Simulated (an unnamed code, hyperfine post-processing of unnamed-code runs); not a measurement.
## KCrO2: paramagnetic NMR shifts

Wanted: contact shifts and dipolar anisotropies of 39K and 17O in paramagnetic KCrO2 at 320 K.

Main program and level: unnamed code; DFT, PBEsol+U, plane-wave PAW, default files (PAW set soft_2), collinear spin, scalar-relativistic.

In doubt: where a d or f shell is part filled, a hybrid can land on a higher state (unnamed code), so the values of those runs are not to be relied on.

## 1. The starting structure

Symmetry: R-3m, No. 166, trigonal system. Conventional cell: a = 3.044 Å, b = 3.044 Å, c = 17.892 Å, α = 90.00°, β = 90.00°, γ = 120.00°. Nearest to Cr lie 6 O at 2.03 Å. Nearest to K lie 6 O at 2.63 Å. Nearest to O lie 3 Cr at 2.03 Å and 3 K at 2.63 Å. Farther neighbours and most contacts between anions are not listed.

The cell is an entry of the Crystallography Open Database; it need not be the form that is stable at ambient conditions. The run's cell holds 8 atoms, a multiple of the primitive cell, so that one ion can be reversed against another. The atoms were relaxed beforehand at this level of theory at fixed cell, with all moments parallel.

## 2. All moments parallel

The hyperfine field is read from the state with all Cr moments parallel, which stands for the saturated paramagnet. A Hubbard U holds the open shell closer to the ion than the plain functional does, which changes how much spin reaches the ligands.

The input, input.yaml:

```yaml
crystal:
  lattice:
    - [-1.522125, 2.63639784, 0.0]
    - [-6.0885, 0.0, 0.0]
    - [-1.522125, 0.87879928, 5.96406667]
  atoms:
    - { symbol: Cr, position: [0.5, 0.25, 0.5], spin: 3.0 }
    - { symbol: Cr, position: [0.5, 0.75, 0.5], spin: 3.0 }
    - { symbol: K, position: [0.0, 0.0, 0.0] }
    - { symbol: K, position: [0.0, 0.5, 0.0] }
    - { symbol: O, position: [0.2237948004, 0.1118973633, 0.3286156725] }
    - { symbol: O, position: [0.2237948004, 0.6118973633, 0.3286156725] }
    - { symbol: O, position: [0.7762051996, 0.3881026367, 0.6713843275] }
    - { symbol: O, position: [0.7762051996, 0.8881026367, 0.6713843275] }
magnetization:
  spin_polarized: true
kpoints:
  mp_grid: { grid: [9, 9, 9] }
scf:
  lower_state_search: "off"
  occupations: { method: fermi_dirac, width: 0.02 }
hamiltonian:
  xc: pbesol
  hubbard: [{ species: Cr, l: d, u_eff: 3.7 }]
output:
  efg:
    contact_densities: true
    quadrupole_moments_barn: { Cr: -0.15, K: 0.0603, O: -0.02558 }
  forces: false
  write_density: true
  write_potential: true
  elf: true
  volumetric_format: npy
```

Run with:

```console
dft run input.yaml --threads 4 --pin off --max-ram 8192MiB --backend cpu --events-out ev --progress --plain --runs-dir out
```

Numbers of over 12 decimals in the logs are rounded to 6 here.

The log of the run:

```text
[a pick of lines, long numbers rounded; other set-up, energy and force rows are left out]
Functional definition: PBEsol
Crystal: 8 atoms, lattice volume = 95.733 Å³
Basis set: ecut = 420 eV, 1883 PW (Γ)
Symmetry: 8 space group operations
Magnetic group: BNS 166.97 (UNI 1327), of the structure as read, at distance tolerance 4.6e-5 Å
k-points: 205 of 729
Functional: x = pbesol(κ = 0.804, μ = 0.123457), c = pbesol(β = 0.046)
SCF iter   1: F=—  HF=-11975.306093 eV  |F-HF|=—  |Δ(HF+E_count)|=         —  Δρ=7.24e-2 (↑7.24e-2 ↓5.79e-2)  dr2=3.97e1  dr2_m=3.51e-1  M=4.631 μB ∫|m|=5.821 μB  β_m=0.30  ethr=3.10e-3  ⟨swp⟩=9.4  Hψ=85383  notcnv=0
preconditioner: auto → Kerker (q_TF=auto, 2.590 Å⁻¹)  [metal: Δε(μ)=0.000 eV  Ē_g=12.595 eV  σ=0.020 eV  W_gap=0.00  n_scr=30 (ndim 8)  ℏωp=26.8 eV  f_vac=0.000  D(μ)=16.57/eV (n_scr^D=294)]
SCF iter   2: F=—  HF=-11973.925221 eV  |F-HF|=—  |Δ(HF+E_count)|=    1.38e0  Δρ=4.53e-2 (↑4.53e-2 ↓3.63e-2)  dr2=5.88e0  dr2_m=9.03e-1  M=6.000 μB ∫|m|=6.783 μB  β_m=0.30  ethr=3.10e-3  ⟨swp⟩=2.8  Hψ=40107  notcnv=0  defer=1402
preconditioner: auto → Resta (q_TF=auto, 2.590 Å⁻¹)  ε∞=5.7  [insulator: Δε(μ)=0.611 eV  Ē_g=12.427 eV  σ=0.020 eV  W_gap=1.00  n_scr=30 (ndim 8)  ℏωp=26.8 eV  f_vac=0.000  D(μ)=0.00/eV (n_scr^D=0)  ε∞_Penn≈5.7]
SCF iter   3: F=—  HF=-11973.878558 eV  |F-HF|=—  |Δ(HF+E_count)|=   4.67e-2  Δρ=3.10e-2 (↑3.10e-2 ↓2.60e-2)  dr2=2.79e0  dr2_m=4.71e-1  M=6.000 μB ∫|m|=6.731 μB  β_m=0.65  ethr=3.10e-3  ⟨swp⟩=2.3  Hψ=26708  notcnv=0  defer=1522
SCF iter   4: F=—  HF=-11974.060482 eV  |F-HF|=—  |Δ(HF+E_count)|=   1.82e-1  Δρ=1.47e-2 (↑1.47e-2 ↓1.39e-2)  dr2=6.55e-1  dr2_m=5.27e-3  M=6.000 μB ∫|m|=6.634 μB  β_m=0.54  ethr=3.10e-3  ⟨swp⟩=3.6  Hψ=37758  notcnv=0  defer=1571
SCF iter   5: F=—  HF=-11973.931633 eV  |F-HF|=—  |Δ(HF+E_count)|=   1.29e-1  Δρ=3.99e-3 (↑3.99e-3 ↓3.00e-3)  dr2=6.79e-2  dr2_m=5.06e-3  M=6.000 μB ∫|m|=6.555 μB  β_m=0.60  ethr=9.36e-4  ⟨swp⟩=2.7  Hψ=29758  notcnv=0  defer=1621
SCF iter   6: F=—  HF=-11973.920857 eV  |F-HF|=—  |Δ(HF+E_count)|=   1.08e-2  Δρ=2.73e-3 (↑1.61e-3 ↓2.73e-3)  dr2=2.00e-2  dr2_m=1.52e-3  M=6.000 μB ∫|m|=6.538 μB  β_m=0.80  ethr=9.70e-5  ⟨swp⟩=3.1  Hψ=28087  notcnv=0  defer=1672
SCF iter   7: F=—  HF=-11973.917721 eV  |F-HF|=—  |Δ(HF+E_count)|=   3.14e-3  Δρ=5.03e-4 (↑5.03e-4 ↓3.42e-4)  dr2=7.26e-4  dr2_m=1.66e-5  M=6.000 μB ∫|m|=6.494 μB  β_m=0.83  ethr=2.85e-5  ⟨swp⟩=3.4  Hψ=30772  notcnv=0  defer=1618
SCF iter   8: F=—  HF=-11973.917722 eV  |F-HF|=—  |Δ(HF+E_count)|=   1.36e-6  Δρ=2.06e-4 (↑2.06e-4 ↓1.49e-4)  dr2=9.22e-5  dr2_m=2.45e-6  M=6.000 μB ∫|m|=6.494 μB  β_m=0.91  ethr=1.04e-6  ⟨swp⟩=2.4  Hψ=29901  notcnv=0  defer=1545
SCF iter   9: F=—  HF=-11973.917766 eV  |F-HF|=—  |Δ(HF+E_count)|=   4.41e-5  Δρ=7.08e-5 (↑7.08e-5 ↓2.43e-5)  dr2=7.84e-6  dr2_m=8.64e-7  M=6.000 μB ∫|m|=6.493 μB  β_m=0.96  ethr=1.32e-7  ⟨swp⟩=2.0  Hψ=26793  notcnv=0  defer=1550
SCF iter  10: F=—  HF=-11973.917767 eV  |F-HF|=—  |Δ(HF+E_count)|=   9.70e-7  Δρ=1.33e-5 (↑1.33e-5 ↓1.13e-5)  dr2=4.79e-7  dr2_m=9.32e-9  M=6.000 μB ∫|m|=6.492 μB  β_m=0.98  ethr=1.12e-8  ⟨swp⟩=2.5  Hψ=29134  notcnv=0  defer=1546
iter 11 met the thresholds in force, and the SCF goes on: an eigenvalue changes by 0.18 meV, over its tolerance of 0.06 meV (output.eigenvalues, Limitations)
SCF iter  11: F=-11973.917767 eV  HF=-11973.917767 eV  |F-HF|=4.36e-9  |Δ(HF+E_count)|=   8.15e-8  Δρ=1.73e-6 (↑1.73e-6 ↓1.30e-6)  dr2=1.03e-8  dr2_m=4.28e-10  M=6.000 μB ∫|m|=6.492 μB  β_m=0.99  ethr=1.43e-10  ⟨swp⟩=10.9  Hψ=66980  notcnv=0
iter 12 met the thresholds in force, and the SCF goes on: an eigenvalue changes by 0.10 meV, over its tolerance of 0.06 meV (output.eigenvalues, Limitations)
SCF iter  12: F=-11973.917767 eV  HF=-11973.917767 eV  |F-HF|=1.43e-9  |Δ(HF+E_count)|=  9.42e-10  Δρ=7.37e-7 (↑7.37e-7 ↓5.05e-7)  dr2=1.88e-9  dr2_m=2.40e-11  M=6.000 μB ∫|m|=6.492 μB  β_m=1.00  ethr=1.48e-11  ⟨swp⟩=1.0  Hψ=47555  notcnv=0
SCF iter  13: F=-11973.917767 eV  HF=-11973.917767 eV  |F-HF|=1.95e-8  |Δ(HF+E_count)|=   3.90e-9  Δρ=2.71e-6 (↑2.71e-6 ↓1.48e-6)  dr2=2.05e-8  dr2_m=3.90e-10  M=6.000 μB ∫|m|=6.492 μB  ethr=2.68e-12  ⟨swp⟩=1.0  Hψ=52217  notcnv=0
SCF 1 converged in 13 iterations: F = -11973.917767 eV  dr2 = 2.05e-8
SCF converged after 13 iterations
an eigenvalue changed by more than its tolerance at an iteration that met the thresholds in force, so the SCF went on 2 times, its first undamped step at iteration 12: the last check found none over its tolerance
Magnetization: 6.0000 μB (38.0000 up, 32.0000 down)
Absolute magnetization: 6.4947 μB (∫|ρ↑−ρ↓|, with the PAW one-centre terms)
Per-site moments (μB) at R_I (Å): [(2.530790, 0.838699), (2.530790, 0.838699), (0.000591945, 1.085926), (0.000591945, 1.085926), (-0.045467, 0.838699), (-0.045467, 0.838699), (-0.045467, 0.838699), (-0.045467, 0.838699)]
Free energy (F): -11973.917767 eV
Fermi energy:    11.457593 eV
--- PAW observables at the nuclei: V_zz in 10²¹ V/m², potentials from the cell's mean, atoms counted from 1 ---
  atom   1  Cr V_zz =    +1.423004   η = 0.0001   by run symmetry: allowed   C_q = -5.1612 MHz
            electrostatic potential = -2858.567184 V   contact ρ = 76139.132135 e/Å³   contact ρ_s (e/Å³): all electrons -1.577051, valence +4.198135
  atom   2  Cr V_zz =    +1.423004   η = 0.0001   by run symmetry: allowed   C_q = -5.1612 MHz
            electrostatic potential = -2858.567184 V   contact ρ = 76139.132135 e/Å³   contact ρ_s (e/Å³): all electrons -1.577051, valence +4.198135
  atom   3  K  V_zz =    -7.221647   η = 0.0000   by run symmetry: allowed   C_q = -10.5295 MHz
            electrostatic potential = -2069.383236 V   contact ρ = 34666.652861 e/Å³   contact ρ_s (e/Å³): all electrons +0.065281, valence +0.062849
  atom   4  K  V_zz =    -7.221647   η = 0.0000   by run symmetry: allowed   C_q = -10.5295 MHz
            electrostatic potential = -2069.383236 V   contact ρ = 34666.652861 e/Å³   contact ρ_s (e/Å³): all electrons +0.065281, valence +0.062849
  atom   5  O  V_zz =    -1.962369   η = 0.0000   by run symmetry: allowed   C_q = +1.2138 MHz
            electrostatic potential = -625.131166 V   contact ρ = 2143.017774 e/Å³   contact ρ_s (e/Å³): all electrons -0.230243, valence -0.313832
  atom   6  O  V_zz =    -1.962369   η = 0.0000   by run symmetry: allowed   C_q = +1.2138 MHz
            electrostatic potential = -625.131166 V   contact ρ = 2143.017774 e/Å³   contact ρ_s (e/Å³): all electrons -0.230243, valence -0.313832
  atom   7  O  V_zz =    -1.962369   η = 0.0000   by run symmetry: allowed   C_q = +1.2138 MHz
            electrostatic potential = -625.131166 V   contact ρ = 2143.017774 e/Å³   contact ρ_s (e/Å³): all electrons -0.230243, valence -0.313832
  atom   8  O  V_zz =    -1.962369   η = 0.0000   by run symmetry: allowed   C_q = +1.2138 MHz
            electrostatic potential = -625.131166 V   contact ρ = 2143.017774 e/Å³   contact ρ_s (e/Å³): all electrons -0.230243, valence -0.313832
--- Band table (eV; the first three rows and the last of 410) ---
  k-point 0 ↑: bands = ["-61.9982", "-61.9814", "-33.5138", "-33.4339", "-33.4094", "-33.4066", "-33.3753", "-33.3753", "-19.7616", "-19.3107", "-7.9703", "-6.9801", "-6.9413", "-6.7427", "-4.1431", "-2.7818", "-2.7128", "-2.6443", "-2.2585", "-2.2585", "4.0777", "4.2571", "5.7647", "5.7937", "5.7937", "6.4688", "6.4945", "7.7104", "7.7420", "8.1687", "8.1687", "8.7031", "8.7357", "8.8291", "8.9717", "8.9717", "9.3707", "9.7148", "13.4128", "13.7630", "13.7630", "13.8083", "13.8169", "14.3093", "16.1503", "17.1056"]
  k-point 1 ↑: bands = ["-61.9981", "-61.9814", "-33.5138", "-33.4339", "-33.4094", "-33.4066", "-33.3753", "-33.3753", "-19.7607", "-19.3112", "-8.0039", "-6.9749", "-6.8914", "-6.7493", "-4.1430", "-2.7735", "-2.7127", "-2.6735", "-2.2586", "-2.2586", "4.0349", "4.3067", "5.7960", "5.7967", "5.7967", "6.4582", "6.4732", "7.7256", "7.7962", "8.1698", "8.1698", "8.7028", "8.7213", "8.7223", "8.9630", "8.9630", "9.3608", "9.7437", "13.3849", "13.7758", "13.7758", "13.7959", "13.8875", "14.3384", "16.1610", "17.1810"]
  k-point 2 ↑: bands = ["-61.9978", "-61.9814", "-33.5138", "-33.4340", "-33.4094", "-33.4066", "-33.3753", "-33.3753", "-19.7584", "-19.3126", "-8.0784", "-6.9604", "-6.7742", "-6.7675", "-4.1429", "-2.7523", "-2.7483", "-2.7123", "-2.2589", "-2.2589", "3.9316", "4.4383", "5.8039", "5.8039", "5.8774", "6.4157", "6.4323", "7.7633", "7.9354", "8.1725", "8.1725", "8.4719", "8.6792", "8.7019", "8.9410", "8.9410", "9.3341", "9.7934", "13.3164", "13.7643", "13.8077", "13.8077", "14.0556", "14.4122", "16.2244", "17.3938"]
  k-point 204 ↓: bands = ["-58.9051", "-58.9027", "-30.5230", "-30.5178", "-30.4737", "-30.4460", "-30.3086", "-30.3033", "-19.3551", "-19.2774", "-7.0821", "-6.8789", "-6.7416", "-6.7259", "-3.8165", "-3.7283", "-3.3052", "-2.9843", "-2.7308", "-2.7083", "5.7103", "5.9385", "6.0437", "6.3084", "6.6131", "6.8669", "7.3100", "7.3977", "7.6143", "7.6371", "8.0648", "8.3855", "14.2205", "14.3777", "14.5787", "14.7684", "14.8326", "15.0073", "15.2460", "15.2729", "15.4616", "15.5338", "16.2784", "16.4732", "17.2416", "17.6640"]
Occupation matrices written to <dir>
```

Wall time 51 s (4 threads of Arm Neoverse V1, shared host); peak memory 1.6 GiB; 3.2 min of CPU time.

The cell holds 6.00 μB on 2 Cr, so S = 1.50. The contact field is B = (2μ₀/3) μB ρ_s, 7.769 T for 1 e/Å³, and A_iso = γB/(2πS) sums over all ions. The valence part leaves out the polarisation of the shells that the files keep in the core (H has none; for Li and Na most or all inner electrons count as valence):

```
site  atom  atoms in cell                                   links to Cr  field (T)  valence part (T)  A_iso (MHz)
   K     3              2  12 Cr through links of 95° (12) and 162° (6)      0.507             0.488        0.673
   O     5              4                      bonded to 3 Cr at 2.03 Å      -1.79             -2.44         6.89
```

Spin density in the bc plane at fractional x = 0.000, with atoms of K within 0.2 Å of it.

Values in units of 1e-2 e/Å³, 9 rows by 16 columns, each cell a mean:
```
-0.1 -0.1  0.0  0.1  0.1  0.1  0.0 -0.1 -0.1 -0.1  0.0  0.1  0.1  0.1  0.0 -0.1
-0.1 -0.1 -0.1 -0.1  0.0  0.0 -0.1 -0.1 -0.1 -0.1 -0.1 -0.1  0.0  0.0 -0.1 -0.1
 0.0  0.2 -0.1 -0.6 -1.0 -1.1 -1.1 -0.6  0.0  0.2 -0.1 -0.6 -1.0 -1.1 -1.1 -0.6
 0.9  1.6  1.5  0.7  0.0 -0.1 -0.1  0.3  0.9  1.6  1.5  0.7  0.1 -0.1 -0.1  0.2
 1.4  1.8  1.9  1.5  1.4  2.0  2.3  1.8  1.4  1.7  1.9  1.5  1.4  2.0  2.3  1.8
 0.2 -0.6 -0.8 -0.8 -0.3  0.6  1.1  0.9  0.2 -0.6 -0.8 -0.8 -0.3  0.5  1.1  0.9
-0.2 -0.6 -0.7 -0.7 -0.6 -0.3 -0.1  0.0 -0.2 -0.6 -0.7 -0.7 -0.7 -0.3  0.0  0.0
-0.1 -0.1  0.0  0.1  0.0 -0.1 -0.1  0.0 -0.1 -0.1  0.0  0.1  0.0 -0.1 -0.1  0.0
-0.1  0.0  0.1  0.1  0.1  0.1  0.0 -0.1 -0.1  0.0  0.0  0.1  0.1  0.1  0.0 -0.1
```
Columns run along b (6.1 Å), rows up along c (6.2 Å). Atoms in or near the plane, at fractional coordinates: K at (0.00, 0.00), K at (0.50, 0.00).

## 3. Reversing single moments

Above the ordering point the moments are not free: their couplings set the Weiss constant, which scales every shift. Reversing one ion measures these couplings, and shows at once how much of each shift that ion sends.

Edit input.yaml of step 2 so:

```diff
@@ -6,4 +6,4 @@
   atoms:
-    - { symbol: Cr, position: [0.5, 0.25, 0.5], spin: 3.0 }
-    - { symbol: Cr, position: [0.5, 0.75, 0.5], spin: 3.0 }
+    - { symbol: Cr, position: [0.5, 0.25, 0.5], spin: -2.5 }
+    - { symbol: Cr, position: [0.5, 0.75, 0.5], spin: 2.5 }
     - { symbol: K, position: [0.0, 0.0, 0.0] }
@@ -29,5 +29 @@
   forces: false
-  write_density: true
-  write_potential: true
-  elf: true
-  volumetric_format: npy
```

The log of the run:

```text
[a pick of lines, long numbers rounded; other set-up, energy and force rows are left out]
[...]
atom   1  Cr V_zz =    +0.889297   η = 0.2828   by run symmetry: allowed   C_q = -3.2255 MHz
[...]
atom   2  Cr V_zz =    +0.889314   η = 0.2827   by run symmetry: allowed   C_q = -3.2255 MHz
[...]
atom   3  K  V_zz =    -7.216914   η = 0.0006   by run symmetry: allowed   C_q = -10.5226 MHz
[...]
atom   4  K  V_zz =    -7.216914   η = 0.0006   by run symmetry: allowed   C_q = -10.5226 MHz
[...]
atom   5  O  V_zz =    -2.115570   η = 0.0252   by run symmetry: allowed   C_q = +1.3085 MHz
[...]
atom   6  O  V_zz =    -2.115575   η = 0.0251   by run symmetry: allowed   C_q = +1.3085 MHz
[...]
atom   7  O  V_zz =    -2.115570   η = 0.0252   by run symmetry: allowed   C_q = +1.3085 MHz
[...]
atom   8  O  V_zz =    -2.115575   η = 0.0251   by run symmetry: allowed   C_q = +1.3085 MHz
[...]
Occupation matrices written to <dir>
```

Wall time 59 s (4 threads); peak memory 1.6 GiB; 3.8 min of CPU time.

The parallel state has -11973.9178 eV at zero smearing. Each flip reverses one ion with all its periodic images. It gives an energy and, by half the change of the contact field, the share of that set of ions in each shift at 320 K (ppm; atoms of one site can get unlike shares):

```
atom reversed  energy (eV)  change (meV)    K              O
          Cr1  -11973.8988          18.9  887  -3980 / -2280
```

In mean-field theory Θ = ΔE (S + 1) / (6 S k_B): Θ = 61 K. Couplings between an ion and its own images are missing, and in this cell images lie no farther than 1.2 times the shortest distance between magnetic ions, so couplings that may matter are lost and this Θ is not relied on. Θ = 0 is used for the shifts.

## 4. Other levels of theory

Spin transfer to the ligands hangs on how far the functional delocalises the open shell, so other levels show how much the fields depend on it.

Contact fields (T) with all moments parallel; times on 4 threads of Arm Neoverse V1, shared host. B3LYP ran on a 6×6×6 mesh, against 9×9×9 for the first row.

```
              level  moment (μB)   time      K       O
PBEsol +U Cr 3.7 eV         6.00   51 s  0.507   -1.79
   LDA +U Cr 4.5 eV         6.00   68 s  0.509   -2.50
   B3LYP (in doubt)         6.00  3 min  0.330  -0.326
```

## 5. From fields to shifts

The shift is δ = B · g μB (S + 1) / (3 k_B (T − Θ)) with g = 2; at 320 K and Θ = 0 K one tesla gives 3499 ppm. The anisotropy is a sum over point dipoles on the Cr ions, scaled alike; on atoms bound to Cr, spin in their own p shell adds an anisotropy that this leaves out.

```
site  nucleus  δ_iso (ppm)  with the calculated Θ  reduced anisotropy (ppm)  asymmetry
   K      39K         1770                   2190                      1620       0.00
   O      17O        -6260                  -7730                     -1350       0.00
```

The reduced anisotropy is δ_zz − δ_iso, with zz the principal value farthest from δ_iso. The Weiss constant adds its own doubt: exchange couplings from semilocal functionals with a U can miss even their sign, and a Θ lower by 100 K would lower every shift by 24 %.

17O MAS at 11.7 T (67.6 MHz), 62.5 kHz, 320 K; contact and dipolar shift alone, no orbital or quadrupolar part; lines under 1.5 % of the strongest are left out. NMR lines, with heights relative to the strongest:

```
position (ppm)     label  intensity
       -8108.5      O -2        4.3
       -7183.4      O -1         12
       -6258.3  O centre        100
       -5333.2      O +1         19
```

## 6. Results

```
spin of Cr                                   : 1.50
Weiss constant, mean field (rough, not used) : 61 K
39K contact shift at 320 K, Θ = 0 K          : 1770 ppm
17O contact shift at 320 K, Θ = 0 K          : -6260 ppm
```

What this shows: At 320 K the Cr moments shift 39K on K by 1770 ppm and 17O on O by -6260 ppm, scaled with a pure Curie law. No measured Weiss constant is at hand, and the one from single flips is too rough to scale with, so the shifts are given for a pure Curie law; each 30 K of Θ would move them by about 9 %. The flip reverses only 4 of the 6 nearest couplings; if all are alike and farther ones are small, Θ would be near 92 K, and at 320 K every shift would be 1.40 times the value at Θ = 0. The calculated Θ of 61 K would multiply them by 1.24. Over the levels shown that keep the moment and carry no mark, the field at K runs from 0.507 T (PBEsol +U Cr 3.7 eV) to 0.509 T (LDA +U Cr 4.5 eV). 2 further runs of this session (trial settings, or flips that did not finish) are not shown. All this holds only well above the ordering temperature and the strongest exchange, neither of which is computed. The orbital (chemical) shift and the pseudocontact shift from g anisotropy are not included. For anions bound to the magnetic ion the point-dipole anisotropy lacks the spin in their own p orbitals, and their lines are broad and relax fast. On O total and valence fields differ by over a quarter of the total (by up to 0.36 times the total); that core part hangs on the functional and on the program's treatment of the cores, and where it exceeds the total neither size nor sign of the shift is settled. The dipole sum is for a spherical crystallite; bulk susceptibility, which broadens real lines, and quadrupolar couplings are left out.

[Logs are printed without paths, hosts, clocks, repeated set-up lines and the standing remarks that a program may print on its own settings, such as how far it seeks lower states.]

[Hosts, paths, dates, database ids (printed as entryN), source tags and the programs' standing remarks are cut or masked in the printed files.]
